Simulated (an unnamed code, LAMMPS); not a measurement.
# Glassy 32SiO2-46B2O3-11MgO-11CaO (mol %) (137 atoms): a short ab initio trajectory

Wanted: a short trajectory of glassy 32SiO2-46B2O3-11MgO-11CaO (mol %) (137 atoms) with its pair distributions.

Calculated with the unnamed code; Kohn-Sham DFT, revPBE, PAW (set soft_2), plane waves.

## (1) The starting structure

The cell holds 137 atoms: 12 Si, 34 B, 4 Mg, 4 Ca and 83 O. Its edges and angles: a = 11.515 Å, b = 11.515 Å, c = 11.515 Å, α = 90.0°, β = 90.0°, γ = 90.0°. 137 atoms (12 Si, 34 B, 4 Mg, 4 Ca, 83 O) placed at random at 2.18 g/cm³, melted at 3000 K for 20 ps at fixed volume with the Buckingham and Coulomb pair potential of Guillot and Sator (Geochim. Cosmochim. Acta 71, 1249 (2007)) with the boron terms of Wang et al. (J. Non-Cryst. Solids 498, 294 (2018)). Quenched from 3000 K to 300 K at 300 K/ps and fixed volume, held 10 ps at zero pressure.

What the set-up can't give: The quench rate of 300 K/ps far exceeds what a furnace or splat quench reaches, so expect more defects and frozen-in strain than in a real sample. The starting topology of bonds comes from the classical model. Only the Γ point is sampled, in a cell whose shortest periodic width is 12 Å.

## (2) Making the structure

A classical potential supplies the starting structure, since it reaches far longer times than DFT.

This step: classical MD, Buckingham and Coulomb pair potential of Guillot and Sator (Geochim. Cosmochim. Acta 71, 1249 (2007)) with the boron terms of Wang et al. (J. Non-Cryst. Solids 498, 294 (2018)) (LAMMPS 22 Jul 2025 - Update 4).

File in.lmp:

```
# melt-quench of Si12B34Mg4Ca4O83
units metal
atom_style charge
boundary p p p
region box block 0 12.0359 0 12.0359 0 12.0359
create_box 5 box
mass 1 28.0850   # Si
mass 2 10.8100   # B
mass 3 24.3050   # Mg
mass 4 40.0780   # Ca
mass 5 15.9990   # O
create_atoms 1 random 12 37743 NULL overlap 1.5 maxtry 2000
create_atoms 2 random 34 37750 NULL overlap 1.5 maxtry 2000
create_atoms 3 random 4 37757 NULL overlap 1.5 maxtry 2000
create_atoms 4 random 4 37764 NULL overlap 1.5 maxtry 2000
create_atoms 5 random 83 37771 NULL overlap 1.5 maxtry 2000
pair_style buck/coul/long 9.0
pair_coeff * * 0.0 1.0 0.0
pair_coeff 1 5 50306.10 0.161 46.2978   # Si-O
pair_coeff 2 5 206941.81 0.124 35.0018   # B-O
pair_coeff 3 5 32652.64 0.178 27.281   # Mg-O
pair_coeff 4 5 155667.70 0.178 42.2597   # Ca-O
pair_coeff 5 5 9022.79 0.265 85.0921   # O-O
pair_coeff 2 2 484.40 0.35 0.0   # B-B
pair_coeff 1 2 337.70 0.29 0.0   # Si-B
set type 1 charge 1.89
set type 2 charge 1.4175
set type 3 charge 0.945
set type 4 charge 0.945
set type 5 charge -0.945
kspace_style pppm 1.0e-4
neigh_modify delay 0 every 1 check yes
thermo_style custom step time temp pe press density
thermo_modify norm yes
# [... 17 lines left out ...]
fix md all nvt temp 3000 300 0.1
run 9000 post no
unfix md
thermo 3333
fix md all npt temp 300 300 0.1 iso 0 0 1
run 10000 post no
unfix md
write_dump all custom glass.dump id type xs ys zs modify sort id
```

Command:

```console
$ lmp -in in.lmp -log none -nocite
```

Numbers of over 12 decimals in the logs are rounded to 6 here.

What it wrote:

```text
LAMMPS (22 Jul 2025 - Update 4)
Created orthogonal box = (0 0 0) to (12.0359 12.0359 12.0359)
Created 12 atoms
Created 34 atoms
Created 4 atoms
Created 4 atoms
Created 83 atoms
PPPM initialization ...
  G vector (1/distance) = 0.3261271
  grid = 10 10 10
  estimated relative force accuracy = 6.6918602e-05
   Step          Time           Temp          PotEng         Press         Density
         0   0              0              1.4664012      1348540.1      2.1809742
       100   0.1            0             -10.884354     -34494.843      2.1809742
       122   0.122          0             -10.949942     -39896.776      2.1809742
Minimization stats:
  Stopping criterion = energy tolerance
  Energy initial, next-to-last, final =
       1.4664012126203  -10.9490613880694  -10.9499419853392
  Force two-norm initial, final = 587.96576 4.6560249
  Iterations, force evaluations = 122 200
[... 7 lines left out ...]
      3333   3.333          3266.5443     -10.742684      7977.2096      2.1809742
      6666   6.666          2811.5124     -10.705715      9291.4319      2.1809742
      9999   9.999          3192.3102     -10.701864     -1387.5135      2.1809742
     13332   13.332         2867.8634     -10.676003      10725.863      2.1809742
     16665   16.665         2943.5773     -10.702876     -30681.913      2.1809742
[... 2 lines left out ...]
   Step          Time           Temp          PotEng         Press         Density
[... 12 lines left out ...]
   Step          Time           Temp          PotEng         Press         Density
[... 1 line left out ...]
     33330   33.33          283.46263     -11.20893       853.59754      2.5133306
     36663   36.663         284.93481     -11.204623     -9250.198       2.5135788
     39996   39.996         297.3367      -11.202919      11080.742      2.4920236
     40000   40             275.69501     -11.199949      2089.4363      2.4906399
```

## (3) Single point at the start

The forces at the start show how far the geometry lies from a minimum of this functional.

File input.yaml:

```yaml
crystal:
  lattice:
    - [11.51485, 0.0, 0.0]
    - [0.0, 11.51485, 0.0]
    - [0.0, 0.0, 11.51485]
  atoms:
    - { symbol: Si, position: [0.08603, 0.72339, 0.70886] }
    - { symbol: Si, position: [0.49563, 0.88716, 0.87874] }
    - { symbol: Si, position: [0.55549, 0.32405, 0.82119] }
    - { symbol: Si, position: [0.24921, 0.33676, 0.30307] }
    - { symbol: Si, position: [0.64918, 0.82438, 0.46849] }
    - { symbol: Si, position: [0.45824, 0.70847, 0.03713] }
    - { symbol: Si, position: [0.00396, 0.36882, 0.60432] }
    - { symbol: Si, position: [0.78096, 0.23918, 0.88233] }
    - { symbol: Si, position: [0.73594, 0.62124, 0.30547] }
    - { symbol: Si, position: [0.33396, 0.10019, 0.0719] }
    - { symbol: Si, position: [0.3891, 0.89716, 0.44912] }
    - { symbol: Si, position: [0.30008, 0.56183, 0.43305] }
    - { symbol: B, position: [0.6599, 0.84667, 0.70687] }
    - { symbol: B, position: [0.01795, 0.21316, 0.87532] }
    - { symbol: B, position: [0.81471, 0.3849, 0.27516] }
    - { symbol: B, position: [0.48388, 0.61352, 0.26137] }
    - { symbol: B, position: [0.54642, 0.50028, 0.9826] }
    - { symbol: B, position: [0.87774, 0.73619, 0.11517] }
    - { symbol: B, position: [0.69967, 0.3427, 0.08409] }
    - { symbol: B, position: [0.52025, 0.11643, 0.9605] }
    - { symbol: B, position: [0.30576, 0.6734, 0.84464] }
    - { symbol: B, position: [0.19639, 0.9136, 0.97651] }
    - { symbol: B, position: [0.88332, 0.81264, 0.76963] }
    - { symbol: B, position: [0.23395, 0.32902, 0.71128] }
    - { symbol: B, position: [0.85836, 0.97538, 0.42175] }
    - { symbol: B, position: [0.12531, 0.74835, 0.1498] }
    - { symbol: B, position: [0.99773, 0.98983, 0.87306] }
    - { symbol: B, position: [0.20633, 0.7617, 0.37622] }
    - { symbol: B, position: [0.84535, 0.19034, 0.54033] }
    - { symbol: B, position: [0.41569, 0.58929, 0.65278] }
    - { symbol: B, position: [0.02376, 0.2709, 0.24363] }
    - { symbol: B, position: [0.37692, 0.96832, 0.69846] }
    [... 99 atom lines left out ...]
    - { symbol: O, position: [0.1492, 0.62961, 0.11901] }
    - { symbol: O, position: [0.37105, 0.89768, 0.79997] }
    - { symbol: O, position: [0.49021, 0.84346, 0.01697] }
    - { symbol: O, position: [0.33751, 0.69395, 0.9575] }
    - { symbol: O, position: [0.92212, 0.92343, 0.79441] }
    - { symbol: O, position: [0.95807, 0.71794, 0.77673] }
kpoints:
  mp_grid: { grid: [1, 1, 1] }
hamiltonian:
  xc: revpbe
scf:
  occupations: { method: fixed }
output:
  forces: true
```

Command:

```console
$ dft run input.yaml --threads 4 --pin off --max-ram 8192MiB --backend cpu --events-out ev --progress --plain --runs-dir out
```

What it wrote:

```text
Engine: dft, aarch64-unknown-linux-gnu
Pseudopotentials: kind: paw
Pseudopotential: Si, paw, valence charge 4, recommended cutoff 420 eV (normal), Si.paw
Pseudopotential: B, paw, valence charge 3, recommended cutoff 420 eV (normal), B.paw
Pseudopotential: Mg, paw, valence charge 10, recommended cutoff 420 eV (normal), Mg.paw
Pseudopotential: Ca, paw, valence charge 10, recommended cutoff 420 eV (normal), Ca.paw
Pseudopotential: O, paw, valence charge 6, recommended cutoff 420 eV (normal), O.paw
[... 5 lines on functional and potentials left out ...]
Crystal: 137 atoms, lattice volume = 1526.774 Å³
Basis set: ecut = 420 eV, 29855 PW (Γ), exchange–correlation on 160×160×160 points (8 copies of the dense FFT grid, shifted against one another)
Bands: 501, of which v1, the nominal top of the filled ones, is band 364 counted from 1 (363 counted from 0)
Symmetry: 1 space group operations
Space group: P1 (ITA 1), of the structure as read, at distance tolerance 1.2e-4 Å
k-points: 1
[... 16 lines on functional and potentials left out ...]
Initial density: superposition of atomic densities (neutral atoms: chi_scale 0, normalization atom), corrected by the library's trained network
Initial wavefunctions: pseudopotential atomic-orbital guess
Functional: x = revpbe(κ = 1.245, μ = 0.219515), c = pbe(β = 0.066725)
SCF iter   1: F=—  HF=-75290.998747 eV  |F-HF|=—  |Δ(HF+E_count)|=         —  Δρ=5.13e-3  dr2=5.57e-1  ethr=1.77e-3  ⟨swp⟩=8.0  Hψ=1607  notcnv=0  defer=135
preconditioner: auto → Resta (q_TF=auto, 2.411 Å⁻¹)  ε∞=3.1  [insulator: Δε(μ)=3.393 eV  Ē_g=17.177 eV  n_scr=364 (ndim 8)  ℏωp=24.9 eV  f_vac=0.128  ε∞_Penn≈3.1]
SCF iter   2: F=—  HF=-75290.929900 eV  |F-HF|=—  |Δ(HF+E_count)|=   6.88e-2  Δρ=2.50e-3  dr2=1.07e-1  ethr=7.65e-5  ⟨swp⟩=4.0  Hψ=772  notcnv=0  defer=135
SCF iter   3: F=—  HF=-75290.924508 eV  |F-HF|=—  |Δ(HF+E_count)|=   5.39e-3  Δρ=9.86e-4  dr2=2.62e-2  ethr=1.46e-5  ⟨swp⟩=5.0  Hψ=624  notcnv=0  defer=112
automatic band count: iteration 3 solves 478 bands in place of 501: the levels show a gap, and the empty bands left out lie too high to hold charge; the band table lists the bands solved (type scf.n_extra_bands for more)
SCF iter   4: F=—  HF=-75290.923152 eV  |F-HF|=—  |Δ(HF+E_count)|=   1.36e-3  Δρ=3.59e-4  dr2=2.09e-3  ethr=3.60e-6  ⟨swp⟩=5.0  Hψ=720  notcnv=0  defer=112
SCF iter   5: F=—  HF=-75290.923715 eV  |F-HF|=—  |Δ(HF+E_count)|=   5.63e-4  Δρ=2.08e-4  dr2=5.59e-4  ethr=2.87e-7  ⟨swp⟩=2.0  Hψ=753  notcnv=0  defer=112
SCF iter   6: F=—  HF=-75290.923837 eV  |F-HF|=—  |Δ(HF+E_count)|=   1.22e-4  Δρ=6.32e-5  dr2=5.32e-5  ethr=7.67e-8  ⟨swp⟩=2.0  Hψ=710  notcnv=0  defer=112
SCF iter   7: F=—  HF=-75290.923541 eV  |F-HF|=—  |Δ(HF+E_count)|=   2.96e-4  Δρ=2.50e-5  dr2=9.25e-6  ethr=7.30e-9  ⟨swp⟩=2.0  Hψ=841  notcnv=0  defer=112
SCF iter   8: F=—  HF=-75290.923553 eV  |F-HF|=—  |Δ(HF+E_count)|=   1.22e-5  Δρ=1.21e-5  dr2=1.95e-6  ethr=1.27e-9  ⟨swp⟩=2.0  Hψ=711  notcnv=0  defer=112
SCF iter   9: F=—  HF=-75290.923554 eV  |F-HF|=—  |Δ(HF+E_count)|=   1.35e-6  Δρ=3.31e-6  dr2=1.75e-7  ethr=2.68e-10  ⟨swp⟩=2.0  Hψ=712  notcnv=0  defer=112
SCF iter  10: F=-75290.923555 eV  HF=-75290.923555 eV  |F-HF|=9.85e-9  |Δ(HF+E_count)|=   4.38e-7  Δρ=2.28e-6  dr2=6.32e-8  ethr=1.37e-11  ⟨swp⟩=4.0  Hψ=1553  notcnv=0
SCF 1 converged in 10 iterations: F = -75290.923555 eV  dr2 = 6.32e-8
  greatest PAW one-centre occupation: 1.000 electrons in one spin orbital (limit 2), on the Mg atom at site 46 (counted from 0), in its partial waves of l = 0
SCF converged after 10 iterations
Free energy (F): -75290.923555 eV
Harris-Foulkes:  -75290.923555 eV  (|F-HF|=9.85e-9)
Internal energy: -75290.923555 eV  (E = F + TS)
E sigma→0 (E₀):  -75290.923555 eV
Fermi energy:    4.964344 eV
--- Per-component energies (eV) ---
  E_band       = -4686.217918
  E_kinetic    = 18330.143712
  E_local      = -52823.407833  (includes V_loc(G=0)·N_el)
  E_nonlocal   = 5229.690190
  E_hartree    = 19288.091486
  E_xc         = -8563.258340
  E_vxc        = -10506.050711  (∫ρ·V_xc dr)
  E_paw        = -26773.125756  (= ΣΔE_a)
  E_vpaw       = -3492.971514  (= ΣTr[D̂ρ^β])
  E_aug_tail   = 0.211283  (compensation charges beyond the density's cutoff)
  E_ewald      = -29977.230537
  E_core_change = -2.037758  (= ΣΔE_core)
  E_smearing   = -0.000000  (= −TS)
  E_closure    = 0.000000  (closes the sum)
  Σ components = -75290.923555   (vs F -75290.923555, Δ=0.00e0)
--- Forces (eV/Å), atoms counted from 1 ---
  atom   1  Si    -0.83442364     0.99228919    -0.84961202
  atom   2  Si    -1.85281113     2.63561198    -1.47080903
  atom   3  Si     0.30379338    -0.41814874    -0.32023693
  atom   4  Si     1.52653449    -0.19131554     0.20840672
  atom   5  Si     2.35010231     1.43856732    -0.55909679
  atom   6  Si    -1.44617305    -2.54697117    -0.54053296
  atom   7  Si    -1.65359870     0.53516003    -0.18325885
  atom   8  Si     0.71152467     0.05020345    -1.15758402
  atom   9  Si    -1.76558924     3.11210951    -1.41860582
  atom  10  Si    -2.22444990     0.18147930    -2.19165879
  atom  11  Si     1.50322898    -1.25126805     1.52422252
  atom  12  Si     0.84902929     0.52655651    -0.97061857
  atom  13  B      2.38334772     1.47006505    -1.55362827
  atom  14  B      1.07480909    -1.24732291    -0.86675328
[...]
atom 136  O     -0.79841976     0.36431897    -0.90448754
  atom 137  O      0.81313355    -0.20264885     0.38193579
  max |Σ_I F_I| component: 1.29e-4 eV/Å
```

Wall time 17 s (4 threads of Arm Neoverse V2, shared host); peak memory 2.1 GiB.

Reading the cycles: dr2 is the Hartree energy of the density residual (eV), the measure of convergence; HF is the Harris–Foulkes estimate of the energy, which meets the free energy F at convergence.

Read from the output:

```yaml
free_energy: -75290.9236 eV
free_energy_per_atom: -549.5688 eV/atom
scf_cycles: 10
r_m_s_force_component: 1.174 eV/Å
longest_force: 4.631 eV/Å
fermi_energy: 4.964 eV
```

The r.m.s. force component of 1.2 eV/Å sets the starting point.

Length of the force by element:

```csv
element,coordination,atoms,mean length of the force (eV/Å),spread,least,most
B,all,34,2.43,0.880,0.511,4.63
Ca,all,4,0.895,0.363,0.409,1.43
Mg,all,4,1.18,0.371,0.778,1.62
O,all,83,1.62,0.687,0.369,3.71
Si,all,12,2.25,0.972,0.608,3.85
```

(Continued in part 2 of 3.)

[Logs are printed without paths, hosts, clocks, repeated set-up lines and the standing remarks that a program may print on its own settings, such as how far it seeks lower states.]

[Hosts, paths, dates, database ids (printed as entryN), source tags and the programs' standing remarks are cut or masked in the printed files.]
